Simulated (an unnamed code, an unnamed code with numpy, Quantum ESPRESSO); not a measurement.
# KBr: band edges in two programs, part 4 of 4

Aim: do two plane-wave programs agree on the gap, masses and deformation potentials of KBr?

Quantum ESPRESSO 7.5 and the unnamed code; DFT LDA, scalar-relativistic, plane waves, GBRV ultrasoft pseudopotentials (the session's first sound run).

So far, electron density-of-states mass at 300 K (m_e): step 5 (transport from the interpolated bands, Quantum ESPRESSO) 0.345.

**9. Bands over the whole zone, the unnamed code**

This step: DFT LDA, scalar-relativistic, plane waves, PAW (unnamed code).

The input, input.yaml:

```yaml
crystal:
  lattice:
    - [0.0, 3.169916673, 3.169916673]
    - [3.169916673, 0.0, 3.169916673]
    - [3.169916673, 3.169916673, 0.0]
  atoms:
    - { symbol: K, position: [0.0, 0.0, 0.0] }
    - { symbol: Br, position: [0.5, 0.5, 0.5] }
kpoints:
  mp_grid: { grid: [6, 6, 6] }
  band_path:
    path:
      - [[0.0, 0.0, 0.0], [0.5, 0.0, 0.5], [0.625, 0.25, 0.625]]
      - [[0.375, 0.375, 0.75], [0.0, 0.0, 0.0], [0.5, 0.5, 0.5], [0.5, 0.25, 0.75], [0.5, 0.0, 0.5]]
    npoints: 8
hamiltonian:
  xc: lda
scf:
  occupations: { method: gaussian, width: 0.01 }
  n_extra_bands: 8
output:
  eigenvalues: true
  boltztrap: { nscf_kmesh: [18, 18, 18] }
checkpoint:
  read: start.run
  write: ck
  compress: false
  write_wavefunctions: false
  write_every: 100000
```

Command:

```bash
> dft run input.yaml --threads 4 --pin off --max-ram 9216MiB --backend cpu --events-out ev --progress --plain --runs-dir out
```

Numbers of over 12 decimals in the logs are rounded to 6 here.

The log of the run:

```text
scf.n_extra_bands = 8 over 8 filled bands (N_el = 16.0): the run solves 16 bands
Engine: dft, aarch64-unknown-linux-gnu
Pseudopotentials: kind: paw
Pseudopotential: K, paw, valence charge 9, recommended cutoff 420 eV (normal), K.paw
Pseudopotential: Br, paw, valence charge 7, recommended cutoff 420 eV (normal), Br.paw
Functional definition: SPW92
  exchange = slater_x
  correlation = pw_c
Crystal: 2 atoms, lattice volume = 63.705 Å³
[...]
--- Band table (eV; the first three rows and the last of 16) ---
  k-point 0: bands = [... 4 lower, -9.2494, 1.6733, 1.6733, 1.6733, 6.0394, 9.0209, 9.0209, 9.0209, ... 4 higher]
  k-point 1: bands = [... 4 lower, -9.1684, 1.1886, 1.5460, 1.5460, 6.7988, 8.8929, 9.3887, 9.3887, ... 4 higher]
  k-point 2: bands = [... 4 lower, -9.0173, 0.4584, 1.3122, 1.3122, 7.8596, 9.3976, 10.3734, 10.3734, ... 4 higher]
  k-point 15: bands = [... 4 lower, -9.1772, 0.8135, 1.0510, 1.1239, 7.9406, 9.7785, 9.9665, 11.1217, ... 4 higher]
[key lines of the parts left out:]
SCF converged after 2 iterations
Free energy (F): -4193.637010 eV
Fermi energy:    3.856360 eV
```

The job ended after 2.4 s (4 threads of Arm Neoverse V1, shared host; peak memory 0.33 GiB; 8.5 s of CPU time).

Numbers from this step:

```yaml
free_energy: -4193.6370 eV
energy_per_atom: -2096.8185 eV
gap_on_the_ground_state_mesh: 4.366 eV
direct_gap_on_the_ground_state_mesh: 4.366 eV
```

The electronic bands at the labelled points (eV, zero at the Fermi level of the run; v1 is the highest filled band, c1 the lowest empty one):

```
    point     v3     v2     v1    c1    c2    c3    c4
        Γ  -2.18  -2.18  -2.18  2.18  5.17  5.17  5.17
  halfway  -3.11  -2.38  -2.38  3.80  3.95  6.59  6.83
        X  -3.16  -2.52  -2.52  3.21  5.13  7.19  7.64
  halfway  -3.13  -2.67  -2.55  3.46  5.43  7.13  7.38
        U  -3.03  -3.00  -2.61  4.09  6.22  6.34  7.18
jump to K  -3.03  -3.00  -2.61  4.09  6.22  6.34  7.18
  halfway  -3.21  -2.54  -2.49  4.09  4.86  6.02  6.68
        Γ  -2.18  -2.18  -2.18  2.18  5.17  5.17  5.17
  halfway  -3.06  -2.43  -2.43  3.56  5.14  5.96  5.96
        L  -3.70  -2.65  -2.65  4.31  6.18  7.63  7.63
  halfway  -3.41  -2.79  -2.67  4.73  5.54  6.96  7.24
        W  -2.90  -2.90  -2.89  5.03  5.03  6.25  7.04
  halfway  -3.09  -2.71  -2.65  3.72  5.64  6.64  7.43
        X  -3.16  -2.52  -2.52  3.21  5.13  7.19  7.64
```

The electronic bands as a text plot (rows in eV, shown from -3.7 to 6.1 only):

```
    5.9 |+               + +    +     ++    +  ++   ++      +
    5.5 |  ++          ++   ++   ++++    +++ ++       ++   + ++
    5.1 |++        ++++     ++++   ++++++++++           +++    ++
    4.7 |  ++     +        +  +++++                  +++   +
    4.3 |    +  ++        +     +              ++++++       +
    3.9 |     ++         +                   ++              +
    3.5 |    +  +++   +++        ++         +                 ++
    3.1 |          +++                     +                    +
    2.6 |  ++                      ++    ++
    2.2 |++                          ++++
    1.8 |
    1.4 |
    1.0 |
    0.6 |
    0.2 |
   -0.2 |
   -0.6 |
   -1.0 |
   -1.4 |
   -1.9 |
   -2.3 |*********               ************
   -2.7 |  **     ***************  **    *** ************* ******
   -3.1 |    ***************    ***         *          **********
   -3.5 |                   ****             **********
         Γ           X  U|K            Γ         L        W     X
```

The path shows a direct gap of 4.37 eV (valence top at Γ, conduction bottom at Γ).

**10. Effective masses, the unnamed code**

input.yaml, the sections that differ from step 9:

```yaml
kpoints:
  mp_grid: { grid: [6, 6, 6] }
output:
  eigenvalues: true
  eigenstates:
    kpoints:
      - [0.0, 0.0, 0.0]
      - [0.0, 0.004036063, 0.004036063]
      - [0.004036063, 0.0, 0.004036063]
      - [0.004036063, 0.004036063, 0.0]
      - [0.002853928, 0.002853928, 0.005707855]
      - [-0.002853928, 0.002853928, 0.0]
      - [0.002853928, 0.005707855, 0.002853928]
      - [-0.002853928, 0.0, 0.002853928]
      [... 98 more points cut here ...]
# crystal, hamiltonian, scf, checkpoint: as in step 9
```

The log of the run:

```text
[...]
Crystal: 2 atoms, lattice volume = 63.705 Å³
Basis set: ecut = 420 eV, 1243 PW (Γ)
Bands: 16, of which v1, the nominal top of the filled ones, is band 8 counted from 1 (7 counted from 0)
Symmetry: 48 space group operations
[...]
k-points: 16 of 216
[...]
--- Band table (eV; the first three rows and the last of 16) ---
  k-point 0: bands = [... 4 lower, -9.2494, 1.6733, 1.6733, 1.6733, 6.0394, 9.0209, 9.0209, 9.0209, ... 4 higher]
  k-point 1: bands = [... 4 lower, -9.1684, 1.1886, 1.5460, 1.5460, 6.7988, 8.8929, 9.3887, 9.3887, ... 4 higher]
  k-point 2: bands = [... 4 lower, -9.0173, 0.4584, 1.3122, 1.3122, 7.8596, 9.3976, 10.3734, 10.3734, ... 4 higher]
  k-point 15: bands = [... 4 lower, -9.1772, 0.8135, 1.0510, 1.1239, 7.9406, 9.7785, 9.9665, 11.1217, ... 4 higher]
[key lines of the parts left out:]
SCF converged after 2 iterations
Free energy (F): -4193.637010 eV
Fermi energy:    3.856360 eV
```

It took 1.6 s on 4 threads; peak memory 0.29 GiB; 5.4 s of CPU time.

This step gave:

```yaml
gap: 4.366 eV
least_direct_gap_at_the_extrema: 4.366 eV
```

Principal masses from central differences at 0.008 and 0.03 1/Å; none where several bands meet, where no mass tensor could be fitted or where the gap at the point is too small for a parabola. Band extrema:

```
      band  point  k1  k2  k3  valleys in the zone  degeneracy  E - E_VBM (eV)  direct gap there (eV)  m1 (m_e)  m2 (m_e)  m3 (m_e)  DOS mass of one valley (m_e)  conductivity mass (m_e)  non-parabolicity (1/eV)
conduction      Γ   0   0   0                    1           1           4.366                  4.366     0.341     0.341     0.341                         0.341                    0.341                        -
   valence      Γ   0   0   0                    1           3               0                  4.366         -         -         -                             -                        -                        -
```

Cartesian directions of the cell. Directional masses, by row:

```
      band  point  branch from the edge  offset from the edge (eV)  m along 100 (m_e)  m along 010 (m_e)  m along 001 (m_e)  m along 110 (m_e)  m along 101 (m_e)  m along 011 (m_e)  m along 111 (m_e)
conduction      Γ                     1                          0              0.341              0.341              0.341              0.341              0.341              0.341              0.341
   valence      Γ                     1                          0               3.16               3.16               3.16               3.16               3.16               3.16               2.17
   valence      Γ                     2                          0               3.16               3.16               3.16               1.87               1.87               1.87               2.17
   valence      Γ                     3                          0              0.446              0.446              0.446              0.494              0.494              0.494              0.512
```

The refined gap is 4.366 eV, within a few meV of the value on the ground-state mesh. The valence top is threefold here, which spin–orbit coupling would split.

**11. Transport from the interpolated bands, the unnamed code**

This step: DFT LDA, scalar-relativistic, plane waves, PAW (unnamed code with numpy post-processing).

This step gave:

* hole density-of-states mass at 300 K: 4.47 m_e, all valleys
* electron density-of-states mass at 300 K: 0.346 m_e, all valleys; rough where light
* gap used: 4.366 eV

Mean of the diagonal. The Seebeck coefficient by n-type doping:

```
n-type doping (cm^-3)  300 K (μV/K)  600 K (μV/K)  900 K (μV/K)
               1.0e17          -554          -646          -700
               1.0e18          -357          -448          -501
               3.0e18          -266          -354          -407
               1.0e19          -172          -254          -306
               3.0e19          -101          -169          -217
               1.0e20         -48.6         -93.4          -131
               3.0e20         -24.9         -49.4         -73.1
               1.0e21           -12         -25.5             -
```

Mean of the diagonal. The Seebeck coefficient by p-type doping:

```
p-type doping (cm^-3)  300 K (μV/K)  600 K (μV/K)  900 K (μV/K)
               1.0e17           884           982          1045
               1.0e18           686           784           846
               3.0e18           591           689           752
               1.0e19           488           586           648
               3.0e19           394           491           554
               1.0e20           292           389           450
               3.0e20           204           297           357
               1.0e21           121           202           259
```

Settings: bands on 18×18×18 points, 1247 star functions (5 a point), sums on 108×108×108; no shift of the gap.

The thermal density-of-states mass of electrons, 0.35 mₑ, agrees with 0.34 mₑ from the curvature and the valley count.

**12. Deformation potentials, the unnamed code**

This step gave:

| Property | Result |
| --- | --- |
| bulk modulus | 21.9 GPa |
| conduction volume potential | -1.355 eV, from the deepest semicore band |
| valence volume potential | 1.675 eV, from the deepest semicore band |
| C11 | 54.3 GPa |
| C12 | 5.7 GPa |
| C44 | 5 GPa |
| shear deformation potential d | -1.414 eV (Bir-Pikus, valence band at Γ) |
| effective acoustic potentials | 1.36, 2.51 eV, electrons and holes, as the scattering model takes them: the volume part, with a shear part where a uniaxial potential or b and d were obtained; below cubic symmetry the r.m.s. over the strain directions that were run, each counted once |
| volume deformation potential of the gap | -3.031 eV, dE_gap/dlnV |
| pressure coefficient of the gap | 138.4 meV/GPa |

Central differences at +-0.005; hydro per unit volume strain; trig: xy = yz = xz; mean over a degenerate set; potential at the nuclei: smooth potential under a Gaussian of 0.2 Å, mean over atoms; neither reference gives absolute potentials. Deformation, by row:

```
strain        band  point  kx (Å⁻¹)  ky (Å⁻¹)  kz (Å⁻¹)  dE/d(strain), from the electrostatic potential at the nuclei (eV)  the same from the deepest semicore band (eV)  lowest branch less the mean (eV)  highest branch less the mean (eV)
 hydro  conduction      Γ         0         0         0                                                             -2.219                                        -1.355                                 -                                  -
 hydro     valence      Γ         0         0         0                                                              0.811                                         1.675                                 0                                  0
    zz  conduction      Γ         0         0         0                                                             -2.216                                        -1.351                                 -                                  -
    zz     valence      Γ         0         0         0                                                              0.813                                         1.678                            -0.753                              0.376
  trig  conduction      Γ         0         0         0                                                             -0.005                                        -0.003                                 -                                  -
  trig     valence      Γ         0         0         0                                                                  0                                         0.002                            -4.898                              2.449
```

One per cent more volume, by uniform scaling, moves the gap of 4.37 eV by -30 meV.

**13. Zone-centre phonons and dielectric response, the unnamed code**

Phonons follow from the second derivative of the energy, found here by linear response.

This step: DFT LDA, scalar-relativistic, plane waves, PAW (unnamed code).

input.yaml, the sections that differ from step 10:

```yaml
scf:
  occupations: { method: fixed }
output:
  eigenvalues: true
phonons:
  method: dfpt
  dielectric: true
  rigid_motions: translations
# crystal, kpoints, hamiltonian: as in step 10
# checkpoint: removed
```

The log of the run:

```text
[...]
Crystal: 2 atoms, lattice volume = 63.705 Å³
Basis set: ecut = 420 eV, 1243 PW (Γ), exchange–correlation on 60×60×60 points (8 copies of the dense FFT grid, shifted against one another)
Bands: 12, of which v1, the nominal top of the filled ones, is band 8 counted from 1 (7 counted from 0)
Symmetry: 48 space group operations
k-points: 30 of 216 (irreducible under 8 space group operations, time reversal used)
[...]
optical modes at Γ + LO–TO along q̂ = [1.0000, 0.0000, 0.0000]:
      ω (cm⁻¹)  modes    IR ((D/Å)²/amu)
[...]
optical modes at Γ + LO–TO along q̂ = [0.0000, 1.0000, 0.0000]:
      ω (cm⁻¹)  modes    IR ((D/Å)²/amu)
        134.40      2             2.1176
        175.55      1             1.0588
  optical modes at Γ + LO–TO along q̂ = [0.0000, 0.0000, 1.0000]:
      ω (cm⁻¹)  modes    IR ((D/Å)²/amu)
        134.40      2             2.1176
        175.55      1             1.0588
[key lines of the parts left out:]
SCF converged after 8 iterations
Free energy (F): -4193.637008 eV
Fermi energy:    1.673360 eV
```

Run time: 7.1 s. Hardware: 4 threads; peak memory 0.41 GiB; 25 s of CPU time.

This step gave:

| Quantity | Value |
| --- | --- |
| VBM k | 0, 0, 0 |
| CBM k | 0, 0, 0 |
| Γ frequencies | 0, 0, 0, 134.4, 134.4, 134.4 cm⁻¹ (negative: imaginary), no LO-TO term |
| point group | m-3m |

ε∞:

```
2.78 0.00 0.00
0.00 2.78 0.00
0.00 0.00 2.78
```

ε₀ (ions relaxed, fixed cell):

```
4.74 0.00 0.00
0.00 4.74 0.00
0.00 0.00 4.74
```

Born charge (rows field, columns displacement) (e), principal values of the symmetric part by kind of site:

```
atom  atoms with these values    low  middle   high   mean
  K1                        1   1.10    1.10   1.10   1.10
 Br2                        1  -1.10   -1.10  -1.10  -1.10
```

In full for Br2:

```
-1.10  0.00  0.00
 0.00 -1.10  0.00
 0.00  0.00 -1.10
```

The ions raise the dielectric constant from 2.78 to 4.74, as means over the axes. At Γ itself the modes leave out the LO-TO term; with it the longitudinal polar modes lie above their transverse partners.

**14. Summary of results**

| Quantity | Value |
| --- | --- |
| gap | 4.36 (Quantum ESPRESSO), 4.37 (unnamed code) eV |
| electron conductivity mass | 0.34 (Quantum ESPRESSO), 0.341 (unnamed code) mₑ |
| Seebeck, n-type 1e19 cm⁻³, 300 K | -172 (Quantum ESPRESSO), -172 (unnamed code) µV/K |
| Seebeck, p-type 1e19 cm⁻³, 300 K | 488 (Quantum ESPRESSO), 488 (unnamed code) µV/K |
| volume deformation potential of the gap | -3.03 (Quantum ESPRESSO), -3.03 (unnamed code) eV |
| pressure coefficient of the gap | 141 (Quantum ESPRESSO), 138 (unnamed code) meV/GPa |
| bulk modulus | 21.4 (Quantum ESPRESSO), 21.9 (unnamed code) GPa |
| C44 | 4.9 (Quantum ESPRESSO), 5 (unnamed code) GPa |
| shear deformation potential b | -0.376 (Quantum ESPRESSO), -0.376 (unnamed code) eV |
| shear deformation potential d | -1.42 (Quantum ESPRESSO), -1.41 (unnamed code) eV |
| ε∞ | 2.78 (Quantum ESPRESSO), 2.78 (unnamed code) |
| static dielectric constant | 4.72 (Quantum ESPRESSO), 4.74 (unnamed code) |

In words: The gaps differ by 3 meV. Among the quantities of the table that exceed 0.2 in their units, and the masses, the largest relative difference is in the bulk modulus (2.3 %), and the median over these 12 is 0.3 %. The programs use different potentials, which explains part of the differences. Potentials of a single edge depend on each program's reference level, so only differences of edges are ranked here. The runs shown took CPU time: 39 s in the unnamed code, on shared hosts. The structure was relaxed in Quantum ESPRESSO beforehand. The strained runs behind the potentials are not shown. Semilocal functionals usually give gaps that are too small, and light masses that are too light along with them. Spin–orbit coupling is left out, which can shift and split bands of the heavier elements.

[Launcher and loader lines and one remark on files are left out of these logs.]

[Logs are printed without paths, hosts, clocks, repeated set-up lines and the standing remarks that a program may print on its own settings, such as how far it seeks lower states.]

[Hosts, paths, dates, database ids (printed as entryN), source tags and the programs' standing remarks are cut or masked in the printed files.]
